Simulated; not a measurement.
# Knight shifts in ScSi2

Aim: the contact shift that conduction electrons give to the nuclei of ScSi2, and how far it is converged.

Main program and level: unnamed code; DFT, PBE, plane-wave PAW, default files (PAW set soft_2), collinear spin, scalar-relativistic.

## (1) The starting structure

The structure is hexagonal, space group P6/mmm (No. 191). Conventional cell: a = 3.660 Å, b = 3.660 Å, c = 3.870 Å, α = 90.00°, β = 90.00°, γ = 120.00°. Sc has 12 Si at 2.87 Å nearest. Si has 3 Si at 2.11 Å and 6 Sc at 2.87 Å nearest. Farther neighbours are not listed.

As a file:

```cif
data_structure
_symmetry_space_group_name_H-M 'P 1'
_symmetry_Int_Tables_number 1
_cell_length_a 3.6600
_cell_length_b 3.6600
_cell_length_c 3.8700
_cell_angle_alpha 90.000
_cell_angle_beta 90.000
_cell_angle_gamma 120.000
_cell_volume 44.90
loop_
_atom_site_label
_atom_site_type_symbol
_atom_site_fract_x
_atom_site_fract_y
_atom_site_fract_z
_atom_site_occupancy
Sc1 Sc 0.00000 0.00000 0.00000 1
Si2 Si 0.66667 0.33333 0.50000 1
Si3 Si 0.33333 0.66667 0.50000 1
```

The cell is an entry of the Crystallography Open Database; it need not be the form that is stable at ambient conditions.

## (2) The crystal in a Zeeman field

A field acting on the spins alone polarises the electrons at the Fermi level, and through exchange the cores. The spin density that this leaves at a nucleus gives the contact field (2μ₀/3) μB ρ_s, and its ratio to B is the isotropic contact shift K; the spin-dipolar anisotropy is not included. The field, 400 T, is far above laboratory fields so that the moment stands clear of numerical noise; it splits the spins by 46 meV, against a smearing of 100 meV. The net moment comes from states near the Fermi level, so the mesh must be dense.

Contents of input.yaml:

```yaml
crystal:
  lattice:
    - [3.66, 0.0, 0.0]
    - [-1.83, 3.1696529779, 0.0]
    - [0.0, 0.0, 3.87]
  atoms:
    - { symbol: Sc, position: [0.0, 0.0, 0.0] }
    - { symbol: Si, position: [0.6666666667, 0.3333333333, 0.5] }
    - { symbol: Si, position: [0.3333333333, 0.6666666667, 0.5] }
kpoints:
  mp_grid: { grid: [14, 14, 11] }
scf:
  lower_state_search: "off"
  occupations: { method: fermi_dirac, width: 0.1 }
  convergence: { dr2_threshold: 1.0e-10 }
hamiltonian:
  xc: pbe
output:
  efg: { contact_densities: true, quadrupole_moments_barn: { Sc: -0.22 } }
  forces: false
  dos: { de: 0.02 }
  write_density: true
  write_potential: true
  elf: true
  volumetric_format: npy
magnetization:
  spin_polarized: true
  magnetic_field: 400
```

Run with:

```bash
> dft run input.yaml --threads 4 --pin off --max-ram 8192MiB --backend cpu --events-out ev --progress --plain --runs-dir out
```

Numbers of over 12 decimals in the logs are rounded to 6 here.

The program printed:

```text
[a pick of lines, long numbers rounded; other set-up, energy and force rows are left out]
Functional definition: PBE
Basis set: ecut = 420 eV, 877 PW (Γ)
Symmetry: 24 space group operations
k-points: 144 of 2156
SCF iter   1: F=—  HF=-3406.526120 eV  |F-HF|=—  |Δ(HF+E_count)|=         —  Δρ=3.20e-2 (↑3.20e-2 ↓2.97e-2)  dr2=4.11e-1  dr2_m=2.72e-1  M=1.876 μB ∫|m|=1.876 μB  ethr=2.65e-3  ⟨swp⟩=1.0  Hψ=29686  notcnv=0
SCF iter   2: F=—  HF=-3407.657360 eV  |F-HF|=—  |Δ(HF+E_count)|=         —  Δρ=2.64e-2 (↑2.64e-2 ↓2.56e-2)  dr2=4.94e-1  dr2_m=1.59e-1  M=0.470 μB ∫|m|=0.470 μB  β_m=0.30  ethr=2.16e-3  ⟨swp⟩=1.6  Hψ=4710  notcnv=0
preconditioner: auto → none  [metal: Δε(μ)=0.013 eV  Ē_g=7.907 eV  σ=0.100 eV  W_gap=0.03  n_scr=8 (ndim 8)  ℏωp=18.4 eV  f_vac=0.000  D(μ)=1.42/eV (n_scr^D=8)  sad-step TF]
SCF iter   3: F=—  HF=-3407.664106 eV  |F-HF|=—  |Δ(HF+E_count)|=   6.75e-3  Δρ=1.97e-2 (↑1.93e-2 ↓1.97e-2)  dr2=2.57e-1  dr2_m=8.99e-2  M=0.381 μB ∫|m|=0.381 μB  β_m=0.30  ethr=2.16e-3  ⟨swp⟩=1.5  Hψ=4364  notcnv=0
SCF iter   4: F=—  HF=-3407.641402 eV  |F-HF|=—  |Δ(HF+E_count)|=   2.27e-2  Δρ=1.16e-2 (↑1.07e-2 ↓1.16e-2)  dr2=6.42e-3  dr2_m=4.96e-2  M=0.319 μB ∫|m|=0.319 μB  β_m=0.30  ethr=1.35e-3  ⟨swp⟩=2.8  Hψ=6608  notcnv=0
SCF iter   5: F=—  HF=-3407.669376 eV  |F-HF|=—  |Δ(HF+E_count)|=   2.80e-2  Δρ=8.48e-3 (↑8.43e-3 ↓8.48e-3)  dr2=5.95e-4  dr2_m=2.92e-2  M=0.263 μB ∫|m|=0.263 μB  β_m=0.30  ethr=3.38e-5  ⟨swp⟩=2.1  Hψ=7885  notcnv=0
SCF iter   6: F=—  HF=-3407.685504 eV  |F-HF|=—  |Δ(HF+E_count)|=   1.61e-2  Δρ=6.55e-3 (↑6.44e-3 ↓6.55e-3)  dr2=1.57e-4  dr2_m=1.73e-2  M=0.219 μB ∫|m|=0.219 μB  β_m=0.30  ethr=3.13e-6  ⟨swp⟩=2.0  Hψ=5580  notcnv=0
SCF iter   7: F=—  HF=-3407.695397 eV  |F-HF|=—  |Δ(HF+E_count)|=   9.89e-3  Δρ=5.01e-3 (↑5.00e-3 ↓5.01e-3)  dr2=2.36e-6  dr2_m=1.03e-2  M=0.184 μB ∫|m|=0.184 μB  β_m=0.30  ethr=8.26e-7  ⟨swp⟩=2.0  Hψ=6122  notcnv=0
SCF iter   8: F=—  HF=-3407.701589 eV  |F-HF|=—  |Δ(HF+E_count)|=   6.19e-3  Δρ=3.89e-3 (↑3.89e-3 ↓3.87e-3)  dr2=2.87e-6  dr2_m=6.18e-3  M=0.157 μB ∫|m|=0.157 μB  β_m=0.30  ethr=1.24e-8  ⟨swp⟩=3.1  Hψ=8370  notcnv=0
SCF iter   9: F=—  HF=-3407.705385 eV  |F-HF|=—  |Δ(HF+E_count)|=   3.80e-3  Δρ=3.01e-3 (↑3.01e-3 ↓3.01e-3)  dr2=1.18e-6  dr2_m=3.73e-3  M=0.135 μB ∫|m|=0.135 μB  β_m=0.63  ethr=1.24e-8  ⟨swp⟩=3.2  Hψ=8112  notcnv=0
SCF iter  10: F=—  HF=-3407.711536 eV  |F-HF|=—  |Δ(HF+E_count)|=   6.15e-3  Δρ=2.37e-4 (↑2.37e-4 ↓1.97e-4)  dr2=1.11e-5  dr2_m=1.82e-5  M=0.058 μB ∫|m|=0.058 μB  β_m=0.70  ethr=6.24e-9  ⟨swp⟩=4.2  Hψ=11221  notcnv=0
SCF iter  11: F=—  HF=-3407.711445 eV  |F-HF|=—  |Δ(HF+E_count)|=         —  Δρ=5.42e-4 (↑5.42e-4 ↓4.66e-4)  dr2=3.07e-5  dr2_m=1.02e-4  M=0.036 μB ∫|m|=0.036 μB  β_m=0.70  ethr=6.24e-9  ⟨swp⟩=6.2  Hψ=21248  notcnv=0
SCF iter  12: F=—  HF=-3407.711581 eV  |F-HF|=—  |Δ(HF+E_count)|=   1.36e-4  Δρ=3.38e-4 (↑2.31e-4 ↓3.38e-4)  dr2=9.36e-5  dr2_m=2.38e-5  M=0.043 μB ∫|m|=0.043 μB  β_m=0.71  ethr=6.24e-9  ⟨swp⟩=2.8  Hψ=9833  notcnv=0
SCF iter  13: F=—  HF=-3407.711619 eV  |F-HF|=—  |Δ(HF+E_count)|=   3.80e-5  Δρ=2.87e-4 (↑2.87e-4 ↓1.93e-4)  dr2=1.39e-4  dr2_m=8.80e-6  M=0.046 μB ∫|m|=0.046 μB  β_m=0.57  ethr=6.24e-9  ⟨swp⟩=3.1  Hψ=8608  notcnv=0
SCF iter  14: F=—  HF=-3407.711602 eV  |F-HF|=—  |Δ(HF+E_count)|=   1.62e-5  Δρ=1.78e-5 (↑1.73e-5 ↓1.78e-5)  dr2=4.36e-10  dr2_m=1.26e-7  M=0.050 μB ∫|m|=0.050 μB  β_m=0.78  ethr=6.24e-9  ⟨swp⟩=3.1  Hψ=7917  notcnv=0
SCF iter  15: F=—  HF=-3407.711603 eV  |F-HF|=—  |Δ(HF+E_count)|=   5.83e-7  Δρ=3.94e-6 (↑3.09e-6 ↓3.94e-6)  dr2=2.89e-9  dr2_m=4.80e-9  M=0.051 μB ∫|m|=0.051 μB  β_m=0.81  ethr=1.00e-12  ⟨swp⟩=5.5  Hψ=17980  notcnv=0
SCF iter  16: F=—  HF=-3407.711603 eV  |F-HF|=—  |Δ(HF+E_count)|=   2.27e-8  Δρ=7.07e-7 (↑7.07e-7 ↓5.00e-7)  dr2=7.41e-10  dr2_m=5.64e-11  M=0.051 μB ∫|m|=0.051 μB  β_m=0.70  ethr=2.30e-12  ⟨swp⟩=3.0  Hψ=8612  notcnv=0
SCF iter  17: F=-3407.711603 eV  HF=-3407.711603 eV  |F-HF|=5.41e-11  |Δ(HF+E_count)|=  1.22e-10  Δρ=2.13e-7 (↑2.03e-7 ↓2.13e-7)  dr2=8.97e-13  dr2_m=1.77e-11  M=0.051 μB ∫|m|=0.051 μB  β_m=0.85  ethr=1.00e-12  ⟨swp⟩=1.0  Hψ=11760  notcnv=0
SCF iter  18: F=-3407.711603 eV  HF=-3407.711603 eV  |F-HF|=0.00e0  |Δ(HF+E_count)|=  7.41e-11  Δρ=2.73e-8 (↑2.67e-8 ↓2.73e-8)  dr2=3.72e-14  dr2_m=2.90e-13  M=0.051 μB ∫|m|=0.051 μB  ethr=1.00e-12  ⟨swp⟩=1.0  Hψ=10458  notcnv=0
SCF converged after 18 iterations
Magnetization: 0.0506 μB (9.5253 up, 9.4747 down)
Absolute magnetization: 0.0506 μB (∫|ρ↑−ρ↓|, with the PAW one-centre terms)
Per-site moments (μB) at R_I (Å): [(0.015838, 1.181899), (0.00447599, 0.871655), (0.00447599, 0.871655)]
Free energy (F): -3407.711603 eV
Fermi energy:    12.650998 eV
--- PAW observables at the nuclei: V_zz in 10²¹ V/m², potentials from the cell's mean, atoms counted from 1 ---
  atom   1  Sc V_zz =    -0.462556   η = 0.0000   by run symmetry: allowed   C_q = +2.4606 MHz
            electrostatic potential = -2372.285222 V   contact ρ = 48552.605993 e/Å³   contact ρ_s (e/Å³): all electrons +0.018120, valence +0.033353
  atom   2  Si V_zz =    +1.079072   η = 0.0000   by run symmetry: allowed
            electrostatic potential = -1364.935924 V   contact ρ = 12809.130215 e/Å³   contact ρ_s (e/Å³): all electrons +0.089627, valence +0.089370
  atom   3  Si V_zz =    +1.079072   η = 0.0000   by run symmetry: allowed
            electrostatic potential = -1364.935924 V   contact ρ = 12809.130215 e/Å³   contact ρ_s (e/Å³): all electrons +0.089627, valence +0.089370
--- Band table (eV; the first three rows and the last of 288) ---
  k-point 0 ↑: bands = ["-36.9649", "-15.6659", "-15.5972", "-15.5972", "-1.2410", "9.0529", "9.1629", "9.1629", "10.5428", "13.6949", "13.6949", "13.7931", "14.2622", "14.2622"]
  k-point 1 ↑: bands = ["-36.9647", "-15.6718", "-15.5967", "-15.5967", "-1.1825", "8.4164", "9.2129", "9.2129", "11.1550", "13.1456", "13.1456", "13.8614", "14.9322", "14.9322"]
  k-point 2 ↑: bands = ["-36.9640", "-15.6877", "-15.5956", "-15.5956", "-1.0177", "7.4097", "9.3574", "9.3574", "12.1047", "12.5191", "12.5191", "14.0632", "14.5518", "14.5518"]
  k-point 143 ↓: bands = ["-36.8911", "-15.6372", "-15.6246", "-15.6064", "2.6274", "3.2233", "6.2489", "8.8057", "9.0808", "13.6828", "15.1164", "15.2068", "15.4845", "15.7308"]
```

The job ended after 8.4 s (4 threads of Arm Neoverse V1, shared host; peak memory 0.46 GiB; 27 s of CPU time).

The moment is 0.0506 μB a cell, a spin susceptibility of 23.5 × 10⁻⁶ emu per mole of atoms. With 7.769 T for 1 e/Å³:

| site | nucleus | contact shift (ppm) | from valence states | rest (mostly cores) |
| --- | --- | --- | --- | --- |
| Sc | 45Sc | 352 | 648 | -296 |
| Si | 29Si | 1740 | 1740 | 5.0 |

The split depends on the files: semicore shells that they treat as valence count in the first part.

Spin density in the ab plane at fractional z = 0.500, with atoms of Si within 0.2 Å of it.

Ten even steps from '_' (0.35 × 1e-3 e/Å³) to '@' (1.55 × 1e-3 e/Å³), each cell a mean:
```
%%%%%%%%%%##****%%%%%%%%%%@@
%%%%@@@@%%**++**@@@@@@%%%%%%
%%@@@@@@**::--**@@@@%%%%%%%%
%%@@@@++..__::**@@@@%%%%@@%%
%%%%**::____::**%%%%@@@@@@%%
##**==....::==**##%%@@@@@@%%
******++++******************
**##@@@@%%##****==::::--++**
%%@@@@@@@@%%##**::____::**##
%%@@@@%%%%@@%%++..__..**%%%%
%%%%%%%%%%@@@@++..::++@@@@%%
%%%%%%%%@@@@@@**==**@@@@@@%%
%%%%%%%%@@@@##****%%@@@@%%%%
@@%%%%%%%%%%****##%%%%%%%%%%
```
Columns run along a (3.7 Å), rows up along b (3.7 Å). Atoms in or near the plane, at fractional coordinates: Si at (0.67, 0.33), Si at (0.33, 0.67).

## (3) Is the response linear?

The shift is a ratio that holds only while the moment grows in step with the field, so the field is doubled.

Edit input.yaml of step 2 so:

```diff
@@ -20,9 +20,4 @@
   forces: false
-  dos: { de: 0.02 }
-  write_density: true
-  write_potential: true
-  elf: true
-  volumetric_format: npy
 magnetization:
   spin_polarized: true
-  magnetic_field: 400
+  magnetic_field: 800
```

The program printed:

```text
[a pick of lines, long numbers rounded; other set-up, energy and force rows are left out]
[...]
Basis set: ecut = 420 eV, 877 PW (Γ)
[... 1 set-up line left out ...]
k-points: 144 of 2156
[...]
SCF converged after 18 iterations
Magnetization: 0.1001 μB (9.5501 up, 9.4499 down)
Absolute magnetization: 0.1001 μB (∫|ρ↑−ρ↓|, with the PAW one-centre terms)
Per-site moments (μB) at R_I (Å): [(0.031403, 1.181899), (0.00883865, 0.871655), (0.00883865, 0.871655)]
Free energy (F): -3407.713351 eV
Fermi energy:    12.653709 eV
[...]
atom   1  Sc V_zz =    -0.458582   η = 0.0000   by run symmetry: allowed   C_q = +2.4395 MHz
[...]
atom   2  Si V_zz =    +1.078598   η = 0.0000   by run symmetry: allowed
[...]
atom   3  Si V_zz =    +1.078598   η = 0.0000   by run symmetry: allowed
[...]
```

The job ended after 6.2 s (4 threads; peak memory 0.48 GiB).

The moment goes from 0.0506 to 0.100 μB, a factor of 1.98, and the shift of Sc from 352 to 354 ppm. The response is linear on all sites, to 3 % of the larger of shift and valence part or 3 ppm; the largest move is -28 ppm, on Si.

## (4) How settled the numbers are

Each row names what differs in the settings from the first run, the PAW files staying the same unless named (PBE, default files (PAW set soft_2), mesh 14×14×11, fermi dirac smearing of 0.1 eV, cutoff 420 eV, 400 T). Shifts in ppm; times on 4 threads of Arm Neoverse V1, shared host.

| run | time | χ_s (10⁻⁶ emu/mol) | Sc | Si |
| --- | --- | --- | --- | --- |
| first run | 8.4 s | 23.5 | 352 | 1740 |
| r2SCAN, cutoff 500 eV | 14 s | 25.8 | 354 | 2040 |
| mesh 17×17×14 | 11 s | 21.7 | 360 | 1400 |
| volume × 1.040 | 6.5 s | 23.6 | 377 | 1630 |

## (5) Summary of results

```
45Sc contact shift  : 352 ppm
29Si contact shift  : 1740 ppm
spin susceptibility : 23.5 × 10⁻⁶ emu per mole of atoms
```

In words: The spin part of the Knight shift is 352 ppm on Sc and 1740 ppm on Si in the first run. For its size, with shifts under 60 ppm counted as 60, Si moves most with the settings. The finer mesh 17×17×14 changes the shift of Si by -19 %; at least one site moves by over 5 %, so the first run is not converged in the mesh. Another functional changes the shift of Si by +17 % (r2SCAN, with its higher cutoff). Over the rows of this table on the first cell the shift spans 352 to 360 ppm on Sc and 1400 to 2040 ppm on Si. On Sc the cores give a negative part that offsets part of the valence part, as is usual where d states carry the induced moment. 1 further run of this session (failed, refused or on trial settings) is not shown. The orbital shift is left out; on d- and f-block metals such as Sc it can be large.

[Logs are printed without paths, hosts, clocks, repeated set-up lines and the standing remarks that a program may print on its own settings, such as how far it seeks lower states.]

[Hosts, paths, dates, database ids (printed as entryN), source tags and the programs' standing remarks are cut or masked in the printed files.]
